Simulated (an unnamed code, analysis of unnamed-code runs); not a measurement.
# V_Si (Si site 1) in SiC (P6_3mc), charge −1

How does the lattice of SiC (P6_3mc) respond to V_Si (Si site 1) at charge −1, and which states lie at the filling edge? The model is a cell of 256 host atoms with 1 Si taken out.

Calculated with the unnamed code; plane-wave PAW DFT, PBE; relaxation and single points of a defect supercell at fixed charge in a uniform background.

## Step 1: The starting structure

The cell holds 255 atoms: 127 Si and 128 C. Cell: a = 12.377 Å, b = 12.377 Å, c = 20.258 Å, α = 90.0°, β = 90.0°, γ = 120.0°. It derives from SiC (space group P6_3mc). Nearest the centre at fractional (0.500, 0.500, 0.500): C104 at 1.89 Å, C167 at 1.89 Å, C88 at 1.89 Å, C172 at 1.90 Å, Si243 at 3.09 Å, Si100 at 3.09 Å, Si179 at 3.09 Å, Si84 at 3.09 Å. The cell carries charge −1.

Screening for the image-charge correction: ε∞ = (7.02, 7.02, 7.32), ε0 = (10.34, 10.34, 11.03), computed on the host (DFPT, PBE).

The cell's shortest repeat is 12.4 Å.

The total moment is held at 3 μB.

## Step 2: Geometry, PBE

Each atom starts 0.05 Å or so off its site in a random direction: a symmetric start keeps its symmetry, and would miss off-centre moves and Jahn–Teller distortions. Forces are taken at the zone centre alone. The cell holds 1 electron more than the neutral one, with a uniform background that keeps it neutral on the whole. The moment is locked at 3 μB to get this spin state; other moments, where tried, are runs of their own.

Contents of qm1_M3.relax_smeared/input.yaml:

```yaml
crystal:
  lattice:
    - [12.3765506, 1.2e-07, 0.0]
    - [-6.1882754, 10.71840718, 0.0]
    - [0.0, 0.0, 20.25839742]
  atoms:
    - { symbol: Si, position: [0.0, 0.0, 0.24992429] }
    - { symbol: Si, position: [0.08333333, 0.16666667, 0.1249519] }
[... 5 atom lines left out ...]
    - { symbol: C, position: [0.16666667, 0.08333333, 0.46897211] }
[... 10 atom lines left out ...]
    - { symbol: Si, position: [0.16666667, 0.33333333, 0.3749519] }
[... 4 atom lines left out ...]
    - { symbol: C, position: [0.16666667, 0.33333333, 0.46897211] }
[... 15 atom lines left out ...]
    - { symbol: C, position: [0.16666667, 0.58333333, 0.46897211] }
[... 31 atom lines left out ...]
    - { symbol: C, position: [0.41666667, 0.08333333, 0.46897211] }
[... 1 atom line left out ...]
    - { symbol: Si, position: [0.33333333, 0.16666667, 0.6249519] }
[... 8 atom lines left out ...]
    - { symbol: Si, position: [0.41666667, 0.33333333, 0.3749519] }
    - { symbol: Si, position: [0.25, 0.25, 0.49992429] }
[... 1 atom line left out ...]
    - { symbol: C, position: [0.25, 0.25, 0.34365169] }
[... 1 atom line left out ...]
    - { symbol: C, position: [0.41666667, 0.33333333, 0.46897211] }
[... 1 atom line left out ...]
    - { symbol: Si, position: [0.33333333, 0.41666667, 0.6249519] }
[... 2 atom lines left out ...]
    - { symbol: C, position: [0.25, 0.25, 0.59365169] }
[... 5 atom lines left out ...]
    - { symbol: Si, position: [0.41666667, 0.58333333, 0.3749519] }
    - { symbol: Si, position: [0.25, 0.5, 0.49992429] }
[... 1 atom line left out ...]
    - { symbol: C, position: [0.25, 0.5, 0.34365169] }
[... 1 atom line left out ...]
    - { symbol: C, position: [0.41666667, 0.58333333, 0.46897211] }
[... 1 atom line left out ...]
    - { symbol: Si, position: [0.33333333, 0.66666667, 0.6249519] }
[... 2 atom lines left out ...]
    - { symbol: C, position: [0.25, 0.5, 0.59365169] }
[... 10 atom lines left out ...]
    - { symbol: C, position: [0.41666667, 0.83333333, 0.46897211] }
[... 26 atom lines left out ...]
    - { symbol: Si, position: [0.66666667, 0.33333333, 0.3749519] }
    - { symbol: Si, position: [0.5, 0.25, 0.49992429] }
[... 1 atom line left out ...]
    - { symbol: C, position: [0.5, 0.25, 0.34365169] }
[... 1 atom line left out ...]
    - { symbol: C, position: [0.66666667, 0.33333333, 0.46897211] }
[... 1 atom line left out ...]
    - { symbol: Si, position: [0.58333333, 0.41666667, 0.6249519] }
[... 2 atom lines left out ...]
    - { symbol: C, position: [0.5, 0.25, 0.59365169] }
[... 1 atom line left out ...]
    - { symbol: C, position: [0.58333333, 0.41666667, 0.71897211] }
[... 3 atom lines left out ...]
    - { symbol: Si, position: [0.66666667, 0.58333333, 0.3749519] }
[... 1 atom line left out ...]
    - { symbol: C, position: [0.5, 0.5, 0.34365169] }
[... 1 atom line left out ...]
    - { symbol: C, position: [0.66666667, 0.58333333, 0.46897211] }
[... 1 atom line left out ...]
    - { symbol: Si, position: [0.58333333, 0.66666667, 0.6249519] }
[... 2 atom lines left out ...]
    - { symbol: C, position: [0.5, 0.5, 0.59365169] }
[... 5 atom lines left out ...]
    - { symbol: Si, position: [0.66666667, 0.83333333, 0.3749519] }
    - { symbol: Si, position: [0.5, 0.75, 0.49992429] }
[... 1 atom line left out ...]
    - { symbol: C, position: [0.5, 0.75, 0.34365169] }
[... 1 atom line left out ...]
    - { symbol: C, position: [0.66666667, 0.83333333, 0.46897211] }
[... 4 atom lines left out ...]
    - { symbol: C, position: [0.5, 0.75, 0.59365169] }
[... 38 atom lines left out ...]
    - { symbol: Si, position: [0.75, 0.5, 0.49992429] }
[... 1 atom line left out ...]
    - { symbol: C, position: [0.75, 0.5, 0.34365169] }
[... 1 atom line left out ...]
    - { symbol: C, position: [0.91666667, 0.58333333, 0.46897211] }
[... 1 atom line left out ...]
    - { symbol: Si, position: [0.83333333, 0.66666667, 0.6249519] }
[... 2 atom lines left out ...]
    - { symbol: C, position: [0.75, 0.5, 0.59365169] }
[... 6 atom lines left out ...]
    - { symbol: Si, position: [0.75, 0.75, 0.49992429] }
[... 1 atom line left out ...]
    - { symbol: C, position: [0.75, 0.75, 0.34365169] }
[... 1 atom line left out ...]
    - { symbol: C, position: [0.91666667, 0.83333333, 0.46897211] }
[... 4 atom lines left out ...]
    - { symbol: C, position: [0.75, 0.75, 0.59365169] }
[... 2 atom lines left out ...]
    - { symbol: C, position: [0.91666667, 0.83333333, 0.96897211] }
  host:
    repeats: [4, 4, 2]
    atoms:
      - { symbol: Si, position: [0.0, 0.0, 0.49984858] }
      - { symbol: Si, position: [0.33333333, 0.66666667, 0.24990381] }
      # ... 6 more atoms of the perfect host
total_charge: -1
basis:
  ecutwfc: 420
  xc_grid: 2
hamiltonian:
  xc: pbe
kpoints:
  mp_grid: { grid: [1, 1, 1] }
magnetization:
  spin_polarized: true
  initial_magnetization: 3
  spin_locking: { lock_magnetization: hard }
scf:
  occupations: { method: fermi_dirac, width: 0.01 }
  max_iter: 80
output:
  forces: true
  charged_corrections:
    epsilon: [7.02, 7.02, 7.32]
    static_epsilon: [10.34, 10.34, 11.03]
    defect_position: [0.5, 0.5, 0.499924]
relax:
  f_tol: 0.01
  max_steps: 80
  random_displacement: { amplitude: 0.05, seed: 1971 }
checkpoint:
  write: "../qm1_M3.relax_smeared.run"
  compress: false
  write_wavefunctions: true
  write_every: 100000
```

Launch:

```sh
dft run input.yaml --threads 12 --pin off --max-ram 56524MiB --backend cuda --events-out ev --progress --plain --runs-dir out --max-vram 78GiB
```

Numbers of over 12 decimals in the logs are rounded to 6 here.

What it wrote:

```text
[... repeated set-up lines and file paths are left out, and long positions are rounded to six places ...]
Engine: dft, aarch64-unknown-linux-gnu
Pseudopotentials: kind: paw
Pseudopotential: Si, paw, valence charge 4, recommended cutoff 420 eV (normal), Si.paw
Pseudopotential: C, paw, valence charge 4, recommended cutoff 420 eV (normal), C.paw
Functional definition: PBE
  parameter kappa = 0.804
  parameter beta = 0.066725
  exchange = pbe_x(kappa = kappa, mu = beta*pi^2/3)
  correlation = pbe_c(beta = beta)
[...]
Crystal: 255 atoms, lattice volume = 2687.416 Å³
Basis set: ecut = 420 eV, 52633 PW (Γ), exchange–correlation on 180×180×288 points (8 copies of the dense FFT grid, shifted against one another)
Bands: 767, of which v1, the nominal top of the filled ones, is band 511 counted from 1 (510 counted from 0)
Symmetry: 1 space group operations
k-points: 1
Non-local potential: Si, projectors of the file, l = 0: 2, l = 1: 2, l = 2: 2
Non-local potential: C, projectors of the file, l = 0: 2, l = 1: 2, l = 2: 1
PAW form: soft (Blöchl's): semilocal exchange-correlation on the pseudo side does not see the compensation charge
PAW one-centre angular grid: Si, 110 points (default); XC on 64 Gauss nodes
PAW one-centre angular grid: C, 110 points (default); XC on 64 Gauss nodes
Initial density: superposition of atomic densities (chi_scale 0.1, normalization cell)
Starting moments: Σ|m| = 3 μB on 255 of 255 sites
Initial wavefunctions: pseudopotential atomic-orbital guess
[...]
Functional: x = pbe(κ = 0.804, μ = 0.219515), c = pbe(β = 0.066725)
SCF iter   1: F=—  HF=-113111.453244 eV  |F-HF|=—  |Δ(HF+E_count)|=         —  Δρ=7.54e-2 (↑7.54e-2 ↓7.51e-2)  dr2=7.46e2  dr2_m=8.88e-1  M=3.000 μB ∫|m|=3.067 μB  β_m=0.30  ethr=3.10e-3  ⟨swp⟩=5.0  Hψ=6382  notcnv=0  defer=440
preconditioner: auto → Resta (q_TF=auto, 2.322 Å⁻¹)  ε∞=4.3  [insulator: Δε(μ)=1.292 eV  Ē_g=12.681 eV  σ=0.010 eV  W_gap=1.00  n_scr=572 (ndim 8)  ℏωp=22.9 eV  f_vac=0.000  D(μ)=0.00/eV (n_scr^D=0)  ε∞_Penn≈4.3]
spin=Collinear: Resta preconditioning applied to the charge; magnetization (m = ρ↑ − ρ↓) channel mixes plain (no charge-response kernel on spin).
SCF iter   2: F=—  HF=-112951.351958 eV  |F-HF|=—  |Δ(HF+E_count)|=    1.60e2  Δρ=4.18e-2 (↑4.18e-2 ↓4.17e-2)  dr2=2.25e2  dr2_m=4.12e-1  M=3.000 μB ∫|m|=3.052 μB  β_m=0.48  ethr=3.10e-3  ⟨swp⟩=2.5  Hψ=2799  notcnv=0  defer=498
[...]
SCF iter  10: F=-112887.169265 eV  HF=-112887.169265 eV  |F-HF|=2.07e-7  |Δ(HF+E_count)|=   1.45e-6  Δρ=1.71e-6 (↑1.64e-6 ↓1.71e-6)  dr2=4.30e-7  dr2_m=6.06e-9  M=3.000 μB ∫|m|=3.235 μB  ethr=2.45e-10  ⟨swp⟩=4.0  Hψ=3469  notcnv=0
SCF 1 converged in 10 iterations: F = -112887.169265 eV  dr2 = 4.30e-7
  greatest PAW one-centre occupation: 0.681 electrons in one spin orbital (limit 2), on the C atom at site 166 (counted from 0), in its partial waves of l = 0
relax step   1: F+E_penalty+E_count = -112887.16926498 eV  Δ(F+E_penalty+E_count) = +0.000e0 eV  max|allowed force component| = 2.412e0 eV/Å  Δτ_max = 0.0000 Å  (10 SCF iters, dr2 threshold 2.50e-6 eV, accepted)
[... the SCF cycles and remarks between the steps are left out from here to the last step ...]
relax step   2: F+E_penalty+E_count = -112893.43326909 eV  Δ(F+E_penalty+E_count) = -6.264e0 eV  max|allowed force component| = 1.437e0 eV/Å  Δτ_max = 0.1576 Å  (6 SCF iters, dr2 threshold 1.00e-4 eV, accepted)
relax step   3: F+E_penalty+E_count = -112895.61813168 eV  Δ(F+E_penalty+E_count) = -2.185e0 eV  max|allowed force component| = 8.133e-2 eV/Å  Δτ_max = 0.0741 Å  (6 SCF iters, dr2 threshold 1.00e-4 eV, accepted)
relax step   4: F+E_penalty+E_count = -112895.62288147 eV  Δ(F+E_penalty+E_count) = -4.750e-3 eV  max|allowed force component| = 7.908e-2 eV/Å  Δτ_max = 0.0301 Å  (7 SCF iters, dr2 threshold 4.13e-7 eV, accepted)
relax step   5: F+E_penalty+E_count = -112895.62363140 eV  Δ(F+E_penalty+E_count) = -7.499e-4 eV  max|allowed force component| = 8.598e-3 eV/Å  Δτ_max = 0.0118 Å  (6 SCF iters, dr2 threshold 3.91e-7 eV, accepted)
[...]
SCF 6 converged in 2 iterations: F = -112895.623631 eV  dr2 = 4.99e-9
relax step   6: F+E_penalty+E_count = -112895.62363141 eV  Δ(F+E_penalty+E_count) = -3.696e-9 eV  max|allowed force component| = 8.599e-3 eV/Å  Δτ_max = 0.0000 Å  (2 SCF iters, accepted)
[...]
SCF converged after 2 iterations
[...]
- { symbol: C, position: [0.833278, 0.166373, 0.218815] }
    - { symbol: C, position: [0.916469, 0.083176, 0.468969] }
    - { symbol: Si, position: [0.749944, -0.000282, 0.749734] }
    - { symbol: Si, position: [0.833278, 0.166382, 0.624745] }
    - { symbol: Si, position: [0.916635, 0.083021, 0.874769] }
    - { symbol: Si, position: [0.749935, -0.000300, 0.999749] }
    - { symbol: C, position: [0.749979, -0.000209, 0.593691] }
    - { symbol: C, position: [0.749944, -0.000286, 0.843652] }
    - { symbol: C, position: [0.833278, 0.166377, 0.719021] }
    - { symbol: C, position: [0.916631, 0.083024, 0.968905] }
    - { symbol: Si, position: [0.749952, 0.249702, 0.249855] }
    - { symbol: Si, position: [0.833303, 0.416343, 0.124800] }
    - { symbol: Si, position: [0.916613, 0.333048, 0.374840] }
    - { symbol: Si, position: [0.749919, 0.249747, 0.499697] }
    - { symbol: C, position: [0.749965, 0.249698, 0.093452] }
    - { symbol: C, position: [0.749976, 0.249683, 0.343536] }
    - { symbol: C, position: [0.833351, 0.416280, 0.218695] }
    - { symbol: C, position: [0.916485, 0.332778, 0.468968] }
    - { symbol: Si, position: [0.749949, 0.249712, 0.749736] }
    - { symbol: Si, position: [0.833232, 0.416409, 0.624793] }
    - { symbol: Si, position: [0.916641, 0.333105, 0.874768] }
    - { symbol: Si, position: [0.749939, 0.249716, 0.999748] }
    - { symbol: C, position: [0.749986, 0.249674, 0.593691] }
    - { symbol: C, position: [0.749948, 0.249714, 0.843651] }
    - { symbol: C, position: [0.833415, 0.416308, 0.719064] }
    - { symbol: C, position: [0.916632, 0.333086, 0.968902] }
    - { symbol: Si, position: [0.749878, 0.499491, 0.249791] }
    - { symbol: Si, position: [0.833288, 0.666385, 0.124890] }
    - { symbol: Si, position: [0.916008, 0.582667, 0.375024] }
    - { symbol: Si, position: [0.748648, 0.499182, 0.499956] }
    - { symbol: C, position: [0.749958, 0.499721, 0.093504] }
    - { symbol: C, position: [0.749874, 0.499264, 0.343007] }
    - { symbol: C, position: [0.833276, 0.666378, 0.218831] }
    - { symbol: C, position: [0.917249, 0.582607, 0.469082] }
    - { symbol: Si, position: [0.749977, 0.499532, 0.749818] }
    - { symbol: Si, position: [0.832817, 0.666152, 0.624594] }
    - { symbol: Si, position: [0.916656, 0.583123, 0.874824] }
    - { symbol: Si, position: [0.749933, 0.499743, 0.999769] }
    - { symbol: C, position: [0.750109, 0.499436, 0.593796] }
    - { symbol: C, position: [0.750130, 0.499813, 0.843762] }
    - { symbol: C, position: [0.833171, 0.666326, 0.719003] }
    - { symbol: C, position: [0.916672, 0.583108, 0.968960] }
    - { symbol: Si, position: [0.749876, 0.749865, 0.249791] }
    - { symbol: Si, position: [0.833300, 0.916439, 0.124800] }
    - { symbol: Si, position: [0.916005, 0.832818, 0.375028] }
    - { symbol: Si, position: [0.748629, 0.748930, 0.499964] }
    - { symbol: C, position: [0.749957, 0.749717, 0.093504] }
    - { symbol: C, position: [0.749879, 0.750095, 0.343004] }
    - { symbol: C, position: [0.833352, 0.916550, 0.218694] }
    - { symbol: C, position: [0.917246, 0.834120, 0.469081] }
    - { symbol: Si, position: [0.749979, 0.749926, 0.749818] }
    - { symbol: Si, position: [0.833232, 0.916311, 0.624791] }
    - { symbol: Si, position: [0.916657, 0.833020, 0.874825] }
    - { symbol: Si, position: [0.749935, 0.749669, 0.999765] }
    - { symbol: C, position: [0.750114, 0.750165, 0.593796] }
    - { symbol: C, position: [0.750133, 0.749803, 0.843762] }
    - { symbol: C, position: [0.833413, 0.916587, 0.719064] }
    - { symbol: C, position: [0.916670, 0.833038, 0.968960] }
```

The job ended after 14 s (1 × NVIDIA GB200 with 12 threads of Arm Neoverse V2, shared host; peak memory 3.2 GiB; 40 s of CPU time).

The steps of the relaxation:

| step | energy less that of the first step (eV) | largest force component (eV/Å) |
| --- | --- | --- |
| 1 | 0.0000 | 2.4120 |
| 3 | -8.4489 | 0.0813 |
| 5 | -8.4544 | 0.0086 |
| 6 | -8.4544 | 0.0086 |

The atoms that moved most (Å, from the sites as typed, ahead of the random displacement, the mean shift of all atoms taken out):

| atom | dx | dy | dz | length |
| --- | --- | --- | --- | --- |
| C172 | 0.000 | 0.000 | 0.202 | 0.202 |
| C167 | 0.155 | 0.089 | -0.060 | 0.189 |
| C88 | 0.000 | -0.179 | -0.060 | 0.189 |
| C104 | -0.155 | 0.089 | -0.060 | 0.188 |
| Si168 | 0.000 | 0.000 | -0.020 | 0.020 |
| C174 | 0.000 | 0.014 | 0.014 | 0.019 |
| C159 | 0.012 | -0.007 | 0.014 | 0.019 |
| C95 | -0.012 | -0.007 | 0.014 | 0.019 |

The largest force component ends at 0.0086 eV/Å, within the tolerance of 0.01 eV/Å. The energy fell by 8.45 eV, counted from the randomly displaced start.

The atoms nearest to the centre after the run:

| atom | distance (Å) |
| --- | --- |
| C104 | 2.080 |
| C167 | 2.082 |
| C88 | 2.085 |
| C172 | 2.099 |
| Si179 | 3.078 |
| Si243 | 3.079 |
| Si100 | 3.080 |
| Si227 | 3.083 |
| Si84 | 3.083 |
| Si148 | 3.084 |
| Si169 | 3.090 |
| Si99 | 3.091 |
| Si90 | 3.092 |
| Si163 | 3.092 |
| Si154 | 3.093 |
| Si83 | 3.094 |

(Part 1 of 2 ends here.)

[Logs are printed without paths, hosts, clocks, repeated set-up lines and the standing remarks that a program may print on its own settings, such as how far it seeks lower states.]

[Hosts, paths, dates, database ids (printed as entryN), source tags and the programs' standing remarks are cut or masked in the printed files.]

[A defect's name tells the site on which it was built; relaxed atoms can leave that site.]

[For some hosts the program warned that the k-mesh of the response run may be too coarse for force constants and the static dielectric constant; such warnings are not shown here.]
